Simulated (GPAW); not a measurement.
## KBr: what the settings do to the optical spectrum

Settings are changed, step by step, from a base run on KBr.

Main program and level: GPAW 26.7.0; DFT, PBE, plane-wave PAW (GPAW data sets), scalar-relativistic, RPA, optical limit.

Most raw output is cut from this account.

## (1) Set-up

It takes space group Fm-3m (No. 225, cubic). The conventional cell has a = 6.600 Å, b = 6.600 Å, c = 6.600 Å, α = 90.00°, β = 90.00°, γ = 90.00°. Br has 6 K at 3.30 Å nearest. Nearest to K lie 6 Br at 3.30 Å. Farther neighbours and most contacts between anions are not listed.

## (2) Ground state

First the ground state: is it a metal or has it a gap?

This step: DFT, PBE, plane-wave PAW (GPAW data sets), scalar-relativistic, ground state (GPAW 26.7.0).

Contents of gs.py:

```python
from ase import Atoms
from ase.dft.bandgap import bandgap
from gpaw import GPAW, PW, FermiDirac

atoms = Atoms(['Br', 'K'],
              cell=[[0.000000000000, 3.300000000000, 3.300000000000],
                    [3.300000000000, 0.000000000000, 3.300000000000],
                    [3.300000000000, 3.300000000000, 0.000000000000]],
              scaled_positions=[[0.500000000000, 0.500000000000, 0.500000000000],
                                [0.000000000000, 0.000000000000, 0.000000000000]],
              pbc=[True, True, True])
atoms.calc = GPAW(mode=PW(450), xc='PBE', kpts={'size': (6, 6, 6), 'gamma': True},
                  occupations=FermiDirac(0.05), maxiter=150, txt='gs.txt')
print('energy (eV)', atoms.get_potential_energy())
print('Fermi level (eV)', atoms.calc.get_fermi_level())
print('valence electrons', atoms.calc.get_number_of_electrons())
print('gap (eV)', bandgap(atoms.calc, output=None)[0])
print('direct gap (eV)', bandgap(atoms.calc, direct=True, output=None)[0])
atoms.calc.write('gs.gpw')
```

Started as:

```bash
$ OMP_NUM_THREADS=1 python gs.py
```

It took 4.6 s on 1 thread of Arm Neoverse V2, shared host; peak memory 0.14 GiB.

Read-outs, printed or worked out from the files:

```
energy                 : -6.361 eV
Fermi energy           : 1.613 eV
gap on the k-mesh      : 4.441 eV
direct gap on the mesh : 4.441 eV
electrons              : 16
```

There is a gap, 4.44 eV on this mesh (points off the mesh can give less), so no carriers' term is needed.

## (3) Bands for the response

At the fixed density, many empty bands are solved on the mesh of the response, since the spectrum sums over them.

This step: DFT, PBE, plane-wave PAW (GPAW data sets), scalar-relativistic, bands at fixed density (GPAW 26.7.0).

Contents of nscf.py:

```python
from ase.dft.bandgap import bandgap
from gpaw import GPAW, FermiDirac

calc = GPAW('gs.gpw').fixed_density(kpts={'size': (16, 16, 16), 'gamma': True}, nbands=49, convergence={'bands': 43},
                                    occupations=FermiDirac(0.001), txt='nscf.txt')
print('gap (eV)', bandgap(calc, output=None)[0])
print('direct gap (eV)', bandgap(calc, direct=True, output=None)[0])
print('top band over the Fermi level (eV)', min(calc.get_eigenvalues(kpt=k)[42] for k in range(len(calc.get_ibz_k_points()))) - calc.get_fermi_level())
calc.write('full.gpw', mode='all')
```

Started as:

```bash
$ OMP_NUM_THREADS=1 python nscf.py
```

Elapsed: 3.9 min, on 1 thread; peak memory 0.36 GiB.

## (4) Dielectric function, RPA

Transitions between filled and empty bands, summed over the zone, give the optical response, so mesh, band count and broadening shape it.

The induced potential is part of this response.

This step: DFT, PBE, plane-wave PAW (GPAW data sets), scalar-relativistic, RPA, optical limit (GPAW 26.7.0).

Contents of df.py:

```python
from gpaw.response.df import DielectricFunction

df = DielectricFunction('full.gpw', frequencies={'type': 'nonlinear', 'domega0': 0.03, 'omega2': 8},
                        ecut=50,
                        eta=0.1,
                        nbands=43,
                        txt='df.txt')
for direction in ['x']:
    df.get_dielectric_function(xc='RPA', direction=direction, filename=f'df_{direction}.csv')
```

Started as:

```bash
$ OMP_NUM_THREADS=1 python df.py
```

The job ended after 26 s (1 thread; peak memory 0.3 GiB).

Read-outs, printed or worked out from the files:

| Item | Value |
| --- | --- |
| electronic dielectric constant ε∞, mean over x, y and z (by symmetry where fewer were run) | 2.357 |
| main peak of Im epsilon, first axis | 7.281 eV |

The Im ε, E ∥ x has structure finer than the step of the table below, so its rows give means over 0.5 eV, whole bins alone (the curve runs from 0 to 19.9 eV). Peaks (eV: height): 7.27: 2.98, 9.89: 2.50, 16.34: 1.33.

Values under the direct gap are tails of Lorentzian lines. The Im ε, E ∥ x by photon energy; means over each step:

photon energy (eV), Im ε, E ∥ x and a bar:
```
      0.5       0.00 
      1.0       0.00 
      1.5       0.01 
      2.0       0.01 
      2.5       0.01 
      3.0       0.02 
      3.5       0.03 
      4.0       0.05 #
      4.5       0.22 ##
      5.0       0.53 ######
      5.5       0.72 ########
      6.0       0.97 ###########
      6.5       1.66 ###################
      7.0       2.64 ##############################
      7.5       2.66 ##############################
      8.0       1.79 ####################
      8.5       1.29 ###############
      9.0       1.52 #################
      9.5       2.26 #########################
     10.0       2.46 ############################
     10.5       2.29 ##########################
     11.0       1.73 ####################
     11.5       0.98 ###########
     12.0       0.86 ##########
     12.5       0.88 ##########
     13.0       0.57 ######
     13.5       0.27 ###
     14.0       0.20 ##
     14.5       0.42 #####
     15.0       0.63 #######
     15.5       0.86 ##########
     16.0       0.98 ###########
     16.5       1.11 ############
     17.0       0.66 #######
     17.5       0.56 ######
     18.0       0.65 #######
     18.5       0.81 #########
     19.0       0.88 ##########
     19.5       0.73 ########
```

## (5) Coarser mesh, 8×8×8

A change of the response mesh tests the sum over the zone.

This step: DFT, PBE, plane-wave PAW (GPAW data sets), scalar-relativistic, bands at fixed density (GPAW 26.7.0).

Edit nscf.py of step 3 so:

```diff
@@ -3,3 +3,3 @@
 
-calc = GPAW('gs.gpw').fixed_density(kpts={'size': (16, 16, 16), 'gamma': True}, nbands=49, convergence={'bands': 43},
+calc = GPAW('gs.gpw').fixed_density(kpts={'size': (8, 8, 8), 'gamma': True}, nbands=49, convergence={'bands': 43},
                                     occupations=FermiDirac(0.001), txt='nscf.txt')
```

Started as:

```bash
$ OMP_NUM_THREADS=1 python nscf.py
```

It took 55 s on 1 thread; peak memory 0.19 GiB.

Against step 3 (now k-mesh 8×8×8), the gap on the k-mesh stays at 4.44 eV.

## (6) Dielectric function on the coarser mesh, 8×8×8

This step: DFT, PBE, plane-wave PAW (GPAW data sets), scalar-relativistic, RPA, optical limit (GPAW 26.7.0).

df.py is that of step 4.

Started as:

```bash
$ OMP_NUM_THREADS=1 python df.py
```

It took 7.2 s on 1 thread; peak memory 0.28 GiB.

This step gave:

```
main peak of Im epsilon, first axis : 7.196 eV
```

The Im ε has structure finer than the step of the table below, so its rows give means over 0.5 eV, whole bins alone (the curve runs from 0 to 19.9 eV). Peaks (eV: height): base run 7.27: 2.98, 9.89: 2.50, 16.34: 1.33; dielectric function on the coarser mesh, 8×8×8 5.77: 1.32, 6.66: 2.35, 7.21: 3.32, 10.10: 2.83, 10.59: 2.50, 16.23: 1.26, 19.21: 0.929.

The runs together. The Im ε by photon energy; means over each step:

| photon energy (eV) | base run | dielectric function on the coarser mesh, 8×8×8 |
| --- | --- | --- |
| 0.5 | 0.00182 | 0.00182 |
| 1.0 | 0.00375 | 0.00375 |
| 1.5 | 0.00594 | 0.00594 |
| 2.0 | 0.00860 | 0.00860 |
| 2.5 | 0.0121 | 0.0121 |
| 3.0 | 0.0171 | 0.0171 |
| 3.5 | 0.0255 | 0.0255 |
| 4.0 | 0.0462 | 0.0481 |
| 4.5 | 0.216 | 0.172 |
| 5.0 | 0.528 | 0.580 |
| 5.5 | 0.720 | 0.711 |
| 6.0 | 0.970 | 0.892 |
| 6.5 | 1.66 | 1.85 |
| 7.0 | 2.64 | 2.60 |
| 7.5 | 2.66 | 2.60 |
| 8.0 | 1.79 | 1.76 |
| 8.5 | 1.29 | 1.34 |
| 9.0 | 1.52 | 1.48 |
| 9.5 | 2.26 | 2.27 |
| 10.0 | 2.46 | 2.53 |
| 10.5 | 2.29 | 2.26 |
| 11.0 | 1.73 | 1.73 |
| 11.5 | 0.983 | 0.963 |
| 12.0 | 0.860 | 0.868 |
| 12.5 | 0.884 | 0.871 |
| 13.0 | 0.566 | 0.579 |
| 13.5 | 0.270 | 0.254 |
| 14.0 | 0.204 | 0.202 |
| 14.5 | 0.420 | 0.436 |
| 15.0 | 0.633 | 0.617 |
| 15.5 | 0.861 | 0.881 |
| 16.0 | 0.980 | 1.01 |
| 16.5 | 1.11 | 1.02 |
| 17.0 | 0.656 | 0.734 |
| 17.5 | 0.563 | 0.543 |
| 18.0 | 0.654 | 0.643 |
| 18.5 | 0.814 | 0.815 |
| 19.0 | 0.881 | 0.904 |
| 19.5 | 0.732 | 0.694 |

ε∞ stays at 2.36 and the main peak goes from 7.28 to 7.20 eV, in 24 % of the base run's time with the bands' step included (this step alone took 7.2 s, against 26 s).

## (7) Outcome

* electronic dielectric constant ε∞, mean over x, y and z (by symmetry where fewer were run) (RPA): 2.36
* main peak of Im epsilon, first axis: 7.28 eV

In words: ε∞ changes by under 1 % in “dielectric function on the coarser mesh, 8×8×8”. On the mesh the gap is 4.44 eV and the least direct gap 4.44 eV. Excitons and phonon-assisted transitions are missing; PBE gaps are as a rule too small, which pulls the onset down and ε∞ up. The sum runs over mesh points, so small or evenly spaced maxima can still be ripples of the mesh.

[Machine, clock and banner lines and Python warnings are left out of the logs.]

[Logs are printed without paths, hosts, clocks, repeated set-up lines and the standing remarks that a program may print on its own settings, such as how far it seeks lower states.]

[Hosts, paths, dates, database ids (printed as entryN), source tags and the programs' standing remarks are cut or masked in the printed files.]
